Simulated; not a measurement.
**YPO4 (I4_1/amd): V_O-C_P, q = +1**

How does the lattice of YPO4 (I4_1/amd) respond to V_O-C_P at charge +1, and which states lie at the filling edge? The model is a cell of 48 host atoms with 1 site emptied and C put on another atom's site.

Calculated with an electronic-structure code; plane-wave PAW DFT, PBEsol; relaxation and single points of a defect supercell at fixed charge in a uniform background.

**1. The starting structure**

The cell holds 47 atoms: 8 Y, 7 P, 1 C and 31 O. Cell: a = 9.138 Å, b = 9.138 Å, c = 9.746 Å, α = 57.8°, β = 57.8°, γ = 64.5°. It derives from YPO4 (space group I4_1/amd). Nearest the centre at fractional (0.792, 0.379, 0.208): C12 at 0.77 Å, O27 at 1.88 Å, O36 at 1.98 Å, O43 at 1.98 Å, Y7 at 2.59 Å, Y3 at 3.02 Å, O20 at 3.05 Å, O30 at 3.05 Å. The cell carries charge +1.

Coordinates:

```xyz
47
Lattice="0.0000 6.8917 6.0014 6.8917 0.0000 6.0014 6.8917 6.8917 0.0000" Properties=species:S:1:pos:R:3 pbc="T T T"
Y     0.0000    0.0000    0.0000
Y     3.4458    3.4458    3.0007
Y     6.8917    6.8917    6.0014
Y    10.3375   10.3375    9.0021
Y    10.3375    6.8917    4.5010
Y     6.8917    3.4458    7.5017
Y     3.4458    6.8917    4.5010
Y     6.8917   10.3375    7.5017
P     6.8917    3.4458    4.5010
P    10.3375    6.8917    7.5017
P     6.8917   10.3375    4.5010
C     3.4458    6.8917    7.5017
P     3.4458    3.4458    0.0000
P     6.8917    6.8917    3.0007
P     3.4458    3.4458    6.0014
P     6.8917    6.8917    9.0021
O     6.8917    5.6828    2.0330
O    10.3375    9.1286    5.0337
O     6.8917    5.6828    8.0343
O     3.4458    9.1286    5.0337
O    11.5464    6.8917    6.5340
O     1.2089    3.4458    3.5333
O     8.1006   10.3375    9.5347
O     5.6828    3.4458    3.5333
O     9.1286    6.8917    6.5340
O    12.5744   10.3375    9.5347
O     2.2369    6.8917    6.5340
O    10.3375    4.6547    5.0337
O     6.8917    8.1006    2.0330
O     3.4458    4.6547    5.0337
O     6.8917    8.1006    8.0343
O     9.1286    3.4458    6.9691
O     5.6828    6.8917    3.9684
O     9.1286   10.3375    6.9691
O     5.6828    6.8917    9.9698
O     3.4458    1.2089    2.4680
O     6.8917    4.6547    5.4687
O    10.3375    8.1006    8.4694
O     6.8917   11.5464    5.4687
O     6.8917    2.2369    5.4687
O     3.4458    5.6828    2.4680
O     6.8917    9.1286    5.4687
O    10.3375   12.5744    8.4694
O     8.1006    6.8917    3.9684
O     4.6547    3.4458    6.9691
O     8.1006    6.8917    9.9698
O     4.6547   10.3375    6.9691
```

Screening for the image-charge correction: ε∞ = (3.21, 3.21, 3.63), ε0 = (8.66, 8.66, 9.87), computed on the host (DFPT, PBEsol).

The cell's shortest repeat is 9.1 Å.

**2. Geometry, PBEsol**

Random displacements of about 0.05 Å break the site symmetry at the start, so that the relaxation can reach a distorted minimum if there is one. Forces are taken at the zone centre alone. The cell holds 1 electron fewer than the neutral one, with a uniform background that keeps it neutral on the whole.

qp1.relax/input.yaml reads:

```yaml
crystal:
  lattice:
    - [0.0, 6.89167327, 6.00136869]
    - [6.89167327, 0.0, 6.00136869]
    - [6.89167327, 6.89167327, 0.0]
  atoms:
    - { symbol: "Y", position: [0.0, 0.0, 0.0] }
    - { symbol: "Y", position: [0.25, 0.25, 0.25] }
    - { symbol: "Y", position: [0.5, 0.5, 0.5] }
    - { symbol: "Y", position: [0.75, 0.75, 0.75] }
    - { symbol: "Y", position: [0.125, 0.625, 0.875] }
    - { symbol: "Y", position: [0.375, 0.875, 0.125] }
    - { symbol: "Y", position: [0.625, 0.125, 0.375] }
    - { symbol: "Y", position: [0.875, 0.375, 0.625] }
    - { symbol: P, position: [0.125, 0.625, 0.375] }
    - { symbol: P, position: [0.375, 0.875, 0.625] }
    - { symbol: P, position: [0.625, 0.125, 0.875] }
    - { symbol: P, position: [0.875, 0.375, 0.125] }
    - { symbol: P, position: [0.0, 0.0, 0.5] }
    - { symbol: P, position: [0.25, 0.25, 0.75] }
    - { symbol: P, position: [0.5, 0.5, 0.0] }
    - { symbol: P, position: [0.75, 0.75, 0.25] }
    - { symbol: O, position: [0.0816684, 0.25708385, 0.74291615] }
    - { symbol: O, position: [0.3316684, 0.50708385, 0.99291615] }
    - { symbol: O, position: [0.5816684, 0.75708385, 0.24291615] }
    - { symbol: O, position: [0.8316684, 0.00708385, 0.49291615] }
    - { symbol: O, position: [0.2066684, 0.88208385, 0.7933316] }
    - { symbol: O, position: [0.4566684, 0.13208385, 0.0433316] }
    - { symbol: O, position: [0.7066684, 0.38208385, 0.2933316] }
    - { symbol: O, position: [0.9566684, 0.63208385, 0.5433316] }
    - { symbol: O, position: [0.13208385, 0.4566684, 0.36791615] }
    - { symbol: O, position: [0.38208385, 0.7066684, 0.61791615] }
    - { symbol: O, position: [0.63208385, 0.9566684, 0.86791615] }
    - { symbol: O, position: [0.88208385, 0.2066684, 0.11791615] }
    - { symbol: O, position: [0.00708385, 0.8316684, 0.6683316] }
    - { symbol: O, position: [0.25708385, 0.0816684, 0.9183316] }
    - { symbol: O, position: [0.50708385, 0.3316684, 0.1683316] }
    - { symbol: O, position: [0.75708385, 0.5816684, 0.4183316] }
    - { symbol: O, position: [0.1683316, 0.99291615, 0.3316684] }
    - { symbol: O, position: [0.4183316, 0.24291615, 0.5816684] }
    - { symbol: O, position: [0.6683316, 0.49291615, 0.8316684] }
    - { symbol: O, position: [0.9183316, 0.74291615, 0.0816684] }
    - { symbol: O, position: [0.0433316, 0.36791615, 0.13208385] }
    - { symbol: O, position: [0.2933316, 0.61791615, 0.38208385] }
    - { symbol: O, position: [0.5433316, 0.86791615, 0.63208385] }
    - { symbol: O, position: [0.7933316, 0.11791615, 0.88208385] }
    - { symbol: O, position: [0.11791615, 0.7933316, 0.2066684] }
    - { symbol: O, position: [0.36791615, 0.0433316, 0.4566684] }
    - { symbol: O, position: [0.61791615, 0.2933316, 0.7066684] }
    - { symbol: O, position: [0.86791615, 0.5433316, 0.9566684] }
    - { symbol: O, position: [0.24291615, 0.4183316, 0.75708385] }
    - { symbol: O, position: [0.49291615, 0.6683316, 0.00708385] }
    - { symbol: O, position: [0.74291615, 0.9183316, 0.25708385] }
    - { symbol: O, position: [0.99291615, 0.1683316, 0.50708385] }
  supercell: [1, 1, 1]
  defects: [{ vacancy: 22 }, { substitution: { at: 11, symbol: C } }]
total_charge: 1
basis:
  ecutwfc: 420
  xc_grid: 2
hamiltonian:
  xc: pbesol
kpoints:
  mp_grid: { grid: [1, 1, 1] }
scf:
  occupations: { method: fixed }
  max_iter: 60
output:
  forces: true
  charged_corrections:
    epsilon: [3.21, 3.21, 3.63]
    static_epsilon: [8.66, 8.66, 9.87]
    defect_position: [0.791602, 0.378926, 0.208398]
relax:
  f_tol: 0.02
  max_steps: 80
  random_displacement: { amplitude: 0.05, seed: 9406 }
checkpoint:
  write: "../qp1.relax.run"
  compress: false
  write_wavefunctions: true
  write_every: 100000
```

Run with:

```bash
$ dft run input.yaml --threads 2 --pin off --max-ram 3768MiB --backend cpu --events-out ev --progress --plain --runs-dir out
```

Numbers of over 12 decimals in the logs are rounded to 6 here.

The log of the run:

```text
[... repeated set-up lines and file paths are left out, and long positions are rounded to six places ...]
Engine: dft, aarch64-unknown-linux-gnu
Pseudopotentials: kind: paw
Pseudopotential: Y, paw, valence charge 11, recommended cutoff 420 eV (normal), Y.paw
Pseudopotential: P, paw, valence charge 5, recommended cutoff 420 eV (normal), P.paw
Pseudopotential: C, paw, valence charge 4, recommended cutoff 420 eV (normal), C.paw
Pseudopotential: O, paw, valence charge 6, recommended cutoff 420 eV (normal), O.paw
Functional definition: PBEsol
  exchange = pbesol_x
  correlation = pbesol_c
Crystal: 47 atoms, lattice volume = 570.072 Å³
Basis set: ecut = 420 eV, 11153 PW (Γ), exchange–correlation on 128×128×144 points (8 copies of the dense FFT grid, shifted against one another)
Bands: 203, of which v1, the nominal top of the filled ones, is band 156 counted from 1 (155 counted from 0)
Symmetry: 1 space group operations
k-points: 1
Non-local potential: Y, projectors of the file, l = 0: 3, l = 1: 2, l = 2: 2, l = 3: 1
Non-local potential: P, projectors of the file, l = 0: 2, l = 1: 2, l = 2: 2
Non-local potential: C, projectors of the file, l = 0: 2, l = 1: 2, l = 2: 1
Non-local potential: O, projectors of the file, l = 0: 2, l = 1: 2, l = 2: 1
PAW form: soft (Blöchl's): semilocal exchange-correlation on the pseudo side does not see the compensation charge
PAW frozen core: Y, regenerated for the run's functional, and the local potential with it (the file was generated under x = pbe(κ = 0.804, μ = 0.219515), c = pbe(β = 0.066725))
PAW frozen core: P, regenerated for the run's functional, and the local potential with it (the file was generated under x = pbe(κ = 0.804, μ = 0.219515), c = pbe(β = 0.066725))
PAW frozen core: C, regenerated for the run's functional, and the local potential with it (the file was generated under x = pbe(κ = 0.804, μ = 0.219515), c = pbe(β = 0.066725))
PAW frozen core: O, regenerated for the run's functional, and the local potential with it (the file was generated under x = pbe(κ = 0.804, μ = 0.219515), c = pbe(β = 0.066725))
PAW one-centre angular grid: Y, 590 points (default); XC on 64 Gauss nodes
PAW one-centre angular grid: P, 110 points (default); XC on 64 Gauss nodes
PAW one-centre angular grid: C, 110 points (default); XC on 64 Gauss nodes
PAW one-centre angular grid: O, 110 points (default); XC on 64 Gauss nodes
Initial density: superposition of atomic densities (neutral atoms scaled as one to the charged cell's electrons: chi_scale 0, normalization atom), corrected by the library's trained network
Initial wavefunctions: pseudopotential atomic-orbital guess
Functional: x = pbesol(κ = 0.804, μ = 0.123457), c = pbesol(β = 0.046)
SCF iter   1: F=—  HF=-53241.202628 eV  |F-HF|=—  |Δ(HF+E_count)|=         —  Δρ=1.56e-2  dr2=2.73e0  ethr=1.77e-3  ⟨swp⟩=6.0  Hψ=870  notcnv=0  defer=43
preconditioner: auto → Resta (q_TF=auto, 2.468 Å⁻¹)  ε∞=3.7  [insulator: Δε(μ)=1.813 eV  Ē_g=16.326 eV  n_scr=152 (ndim 8)  ℏωp=26.8 eV  f_vac=0.042  ε∞_Penn≈3.7]
SCF iter   2: F=—  HF=-53240.485442 eV  |F-HF|=—  |Δ(HF+E_count)|=   7.17e-1  Δρ=6.04e-3  dr2=4.43e-1  ethr=8.75e-4  ⟨swp⟩=4.0  Hψ=310  notcnv=0  defer=45
SCF iter   3: F=—  HF=-53240.352964 eV  |F-HF|=—  |Δ(HF+E_count)|=   1.32e-1  Δρ=2.94e-3  dr2=7.13e-2  ethr=1.42e-4  ⟨swp⟩=4.0  Hψ=286  notcnv=0  defer=45
SCF iter   4: F=—  HF=-53240.343908 eV  |F-HF|=—  |Δ(HF+E_count)|=   9.06e-3  Δρ=3.04e-3  dr2=5.32e-2  ethr=2.29e-5  ⟨swp⟩=3.0  Hψ=337  notcnv=0  defer=45
SCF iter   5: F=—  HF=-53240.337221 eV  |F-HF|=—  |Δ(HF+E_count)|=   6.69e-3  Δρ=1.31e-3  dr2=9.67e-3  ethr=1.71e-5  ⟨swp⟩=3.0  Hψ=288  notcnv=0  defer=45
SCF iter   6: F=—  HF=-53240.337872 eV  |F-HF|=—  |Δ(HF+E_count)|=   6.50e-4  Δρ=4.35e-4  dr2=9.91e-4  ethr=3.10e-6  ⟨swp⟩=3.0  Hψ=304  notcnv=0  defer=45
SCF iter   7: F=—  HF=-53240.338410 eV  |F-HF|=—  |Δ(HF+E_count)|=   5.39e-4  Δρ=3.56e-4  dr2=7.28e-4  ethr=3.17e-7  ⟨swp⟩=2.0  Hψ=286  notcnv=0  defer=45
SCF iter   8: F=—  HF=-53240.338430 eV  |F-HF|=—  |Δ(HF+E_count)|=   2.01e-5  Δρ=7.64e-5  dr2=3.74e-5  ethr=2.33e-7  ⟨swp⟩=3.0  Hψ=282  notcnv=0  defer=45
SCF iter   9: F=—  HF=-53240.338483 eV  |F-HF|=—  |Δ(HF+E_count)|=   5.30e-5  Δρ=5.00e-5  dr2=1.52e-5  ethr=3.21e-9  ⟨swp⟩=5.0  Hψ=682  notcnv=0
SCF iter  10: F=-53240.338486 eV  HF=-53240.338486 eV  |F-HF|=4.59e-7  |Δ(HF+E_count)|=   2.25e-6  Δρ=2.40e-5  dr2=3.14e-6  ethr=3.21e-9  ⟨swp⟩=4.0  Hψ=604  notcnv=0
SCF 1 converged in 10 iterations: F = -53240.338486 eV  dr2 = 3.14e-6
  greatest PAW one-centre occupation: 0.993 electrons in one spin orbital (limit 2), on the Y atom at site 7 (counted from 0), in its partial waves of l = 0
relax step   1: F+E_penalty+E_count = -53240.33848609 eV  Δ(F+E_penalty+E_count) = +0.000e0 eV  max|allowed force component| = 7.671e0 eV/Å  Δτ_max = 0.0000 Å  (10 SCF iters, dr2 threshold 1.00e-5 eV, accepted)
[... the SCF cycles and remarks between the steps are left out from here to the last step ...]
relax step   2: F+E_penalty+E_count = -53243.82200191 eV  Δ(F+E_penalty+E_count) = -3.484e0 eV  max|allowed force component| = 4.979e0 eV/Å  Δτ_max = 0.1948 Å  (6 SCF iters, dr2 threshold 1.00e-4 eV, accepted)
relax step   3: F+E_penalty+E_count = -53246.11957618 eV  Δ(F+E_penalty+E_count) = -2.298e0 eV  max|allowed force component| = 2.170e0 eV/Å  Δτ_max = 0.2000 Å  (7 SCF iters, dr2 threshold 1.00e-4 eV, accepted)
relax step   4: F+E_penalty+E_count = -53246.30558621 eV  Δ(F+E_penalty+E_count) = -1.860e-1 eV  max|allowed force component| = 1.062e0 eV/Å  Δτ_max = 0.1818 Å  (6 SCF iters, dr2 threshold 1.00e-4 eV, accepted)
relax step   5: F+E_penalty+E_count = -53246.37437774 eV  Δ(F+E_penalty+E_count) = -6.879e-2 eV  max|allowed force component| = 3.859e-1 eV/Å  Δτ_max = 0.0785 Å  (5 SCF iters, dr2 threshold 1.00e-4 eV, accepted)
relax step   6: F+E_penalty+E_count = -53246.39063925 eV  Δ(F+E_penalty+E_count) = -1.626e-2 eV  max|allowed force component| = 6.433e-2 eV/Å  Δτ_max = 0.0217 Å  (5 SCF iters, dr2 threshold 1.97e-5 eV, accepted)
relax step   7: F+E_penalty+E_count = -53246.39114751 eV  Δ(F+E_penalty+E_count) = -5.083e-4 eV  max|allowed force component| = 4.297e-2 eV/Å  Δτ_max = 0.0092 Å  (6 SCF iters, accepted)
SCF iter   1: F=—  HF=-53246.390019 eV  |F-HF|=—  |Δ(HF+E_count)|=         —  Δρ=1.50e-4  dr2=1.03e-4  ethr=3.71e-7  ⟨swp⟩=4.0  Hψ=409  notcnv=0  defer=45
SCF iter   2: F=—  HF=-53246.390004 eV  |F-HF|=—  |Δ(HF+E_count)|=   1.53e-5  Δρ=7.28e-5  dr2=2.12e-5  ethr=3.31e-8  ⟨swp⟩=2.0  Hψ=342  notcnv=0  defer=43
SCF iter   3: F=—  HF=-53246.391212 eV  |F-HF|=—  |Δ(HF+E_count)|=   1.21e-3  Δρ=2.51e-5  dr2=2.73e-6  ethr=6.79e-9  ⟨swp⟩=2.0  Hψ=320  notcnv=0  defer=44
SCF iter   4: F=—  HF=-53246.391212 eV  |F-HF|=—  |Δ(HF+E_count)|=   5.05e-7  Δρ=7.03e-6  dr2=2.25e-7  ethr=8.74e-10  ⟨swp⟩=2.0  Hψ=285  notcnv=0  defer=44
SCF iter   5: F=-53246.391212 eV  HF=-53246.391212 eV  |F-HF|=1.33e-8  |Δ(HF+E_count)|=   5.53e-8  Δρ=1.83e-6  dr2=2.22e-8  ethr=3.21e-11  ⟨swp⟩=4.0  Hψ=612  notcnv=0
SCF 8 converged in 5 iterations: F = -53246.391212 eV  dr2 = 2.22e-8
relax step   8: F+E_penalty+E_count = -53246.39121187 eV  Δ(F+E_penalty+E_count) = -6.436e-5 eV  max|allowed force component| = 1.775e-2 eV/Å  Δτ_max = 0.0035 Å  (5 SCF iters, accepted)
NSCF: frozen V_eff on 1 k-points
the band table was solved once a step of the walk had ended and its energy, with any forces and stress, was formed, with the checks that follow a solve (1017 applications of the Hamiltonian). They found nothing against the state; [...]
SCF converged after 5 iterations
Free energy (F): -53246.391212 eV
Harris-Foulkes:  -53246.391212 eV  (|F-HF|=1.33e-8)
Internal energy: -53246.391212 eV  (E = F + TS)
E sigma→0 (E₀):  -53246.391212 eV
Fermi energy:    6.422461 eV
--- Per-component energies (eV) ---
  E_band       = -1290.037716
  E_kinetic    = 8553.236969
  E_local      = -17282.060181  (includes V_loc(G=0)·N_el)
  E_nonlocal   = 2145.041073
  E_hartree    = 5955.442300
  E_xc         = -4130.800989
  E_vxc        = -4998.731461  (∫ρ·V_xc dr)
  E_paw        = -30896.029571  (= ΣΔE_a)
  E_vpaw       = -1618.485327  (= ΣTr[D̂ρ^β])
  E_aug_tail   = 0.077788  (compensation charges beyond the density's cutoff)
  E_ewald      = -17593.926481
  E_core_change = 2.627880  (= ΣΔE_core)
  E_smearing   = -0.000000  (= −TS)
  E_closure    = -0.000000  (closes the sum)
  E_deformation_potential = 16.035314  (in the stress; not in F)
  Σ components = -53246.391212   (vs F -53246.391212, Δ=0.00e0)
--- Forces (eV/Å), atoms counted from 1 ---
  atom   1  Y      0.00062773    -0.00013594     0.00157909
  atom   2  Y     -0.00017153     0.00030499    -0.00063110
  atom   3  Y     -0.00020600     0.00009829     0.00050430
  [... 3 atoms left out ...]
  atom   7  Y      0.00089801    -0.00013661    -0.00395312
  [... 4 atoms left out ...]
  atom  12  C     -0.00744741     0.00062597    -0.00261542
  [... 6 atoms left out ...]
  atom  19  O     -0.00027434     0.00035809     0.00003464
  atom  20  O      0.00027379     0.00021403     0.00057031
  [... 6 atoms left out ...]
  atom  27  O      0.00228092    -0.00003311    -0.00858668
  [... 2 atoms left out ...]
  atom  30  O      0.00034867    -0.00016965     0.00066958
  atom  31  O     -0.00004205    -0.00032033     0.00001161
  [... 4 atoms left out ...]
  atom  36  O     -0.00027669     0.00061237    -0.00029470
  [... 6 atoms left out ...]
  atom  43  O     -0.00009803    -0.00085098    -0.00020711
  [... 4 atoms left out ...]
  max |Σ_I F_I| component: 9.22e-5 eV/Å
--- Charged-cell corrections in eV (Makov–Payne, q = +1.000 e, ε = [8.660, 8.660, 9.870]) ---
  F (periodic)     = -53246.391212  (uncorrected; the corrections below are reported, never added to it)
  E_corr1          = +0.277225  (monopole, q²α_M/2ε̄L, of the cell on which ε is isotropic)
  F Makov-Payne    = -53246.113987  (F + E_corr1; no measured alignment; for a localised charge, not one spread in a band: unchecked)
  no potential alignment in this run, which stands beside a crystal: run the host's input off dft write-host-input, and read the two finished runs by dft place-levels (neither reads a slab, a wire or a sheet, whose cell leaves a vacuum)
--- Band table (eV) ---
  k-point 0: bands = ["-33.5898", "-33.5108", "-33.4028", "-33.2539", [... 195 left out ...] "15.8629", "15.9642", "15.9882", "16.0281"]
--- Relaxed structure (8 steps of the walk, 8 accepted, 0 SCFs on fresh bases) ---
  F+E_penalty+E_count = -53246.39121187 eV   max|allowed force component| = 1.775e-2 eV/Å
  atoms:
    - { symbol: Y, position: [-0.000391, 0.001803, 0.000749] }
    - { symbol: Y, position: [0.246879, 0.248399, 0.251495] }
    - { symbol: Y, position: [0.485073, 0.510331, 0.515283] }
    [... 3 atoms left out ...]
    - { symbol: Y, position: [0.625127, 0.114764, 0.375233] }
    [... 4 atoms left out ...]
    - { symbol: C, position: [0.930122, 0.366032, 0.070228] }
    [... 6 atoms left out ...]
    - { symbol: O, position: [0.582445, 0.747287, 0.244458] }
    - { symbol: O, position: [0.825958, 0.011382, 0.493674] }
    [... 6 atoms left out ...]
    - { symbol: O, position: [0.874881, 0.227618, 0.125473] }
    [... 2 atoms left out ...]
    - { symbol: O, position: [0.506688, 0.330648, 0.174395] }
    - { symbol: O, position: [0.755912, 0.573819, 0.417897] }
    [... 4 atoms left out ...]
    - { symbol: O, position: [0.039815, 0.359318, 0.119773] }
    [... 6 atoms left out ...]
    - { symbol: O, position: [0.880589, 0.518549, 0.960522] }
    [... 4 atoms left out ...]
```

Elapsed: 39 s, on 2 threads of Arm Neoverse V2, shared host; peak memory 0.76 GiB.

Step by step:

| step | energy less that of the first step (eV) | largest force component (eV/Å) |
| --- | --- | --- |
| 1 | 0.0000 | 7.6709 |
| 2 | -3.4835 | 4.9794 |
| 3 | -5.7811 | 2.1704 |
| 4 | -5.9671 | 1.0619 |
| 5 | -6.0359 | 0.3859 |
| 6 | -6.0522 | 0.0643 |
| 7 | -6.0527 | 0.0430 |
| 8 | -6.0527 | 0.0177 |

The atoms that moved most (Å, from the sites as typed, ahead of the random displacement, the mean shift of all atoms taken out):

| atom | dx | dy | dz | length |
| --- | --- | --- | --- | --- |
| C12 | -0.435 | 0.000 | 0.285 | 0.520 |
| O27 | 0.201 | 0.000 | 0.091 | 0.221 |
| O43 | -0.140 | 0.111 | -0.064 | 0.190 |
| O36 | -0.139 | -0.112 | -0.064 | 0.190 |
| Y3 | 0.181 | 0.000 | -0.019 | 0.182 |
| O33 | 0.000 | 0.000 | 0.087 | 0.087 |
| Y7 | -0.064 | 0.000 | -0.052 | 0.083 |
| O31 | -0.052 | -0.014 | -0.046 | 0.071 |

The largest force component ends at 0.0177 eV/Å, within the tolerance of 0.02 eV/Å. The energy fell by 6.05 eV, counted from the randomly displaced start.

The atoms nearest to the centre after the run:

| atom | distance (Å) |
| --- | --- |
| C12 | 1.285 |
| O27 | 1.665 |
| O43 | 1.907 |
| O36 | 1.910 |
| Y7 | 2.670 |
| O30 | 3.025 |
| O20 | 3.029 |
| O19 | 3.179 |
| O31 | 3.180 |
| Y3 | 3.198 |

(Part 1 of 2 ends here.)

[Logs are printed without paths, hosts, clocks, repeated set-up lines and the standing remarks that a program may print on its own settings, such as how far it seeks lower states.]

[Hosts, paths, dates, database ids (printed as entryN), source tags and the programs' standing remarks are cut or masked in the printed files.]

[A defect's name tells the site on which it was built; relaxed atoms can leave that site.]

[For some hosts the program warned that the k-mesh of the response run may be too coarse for force constants and the static dielectric constant; such warnings are not shown here.]
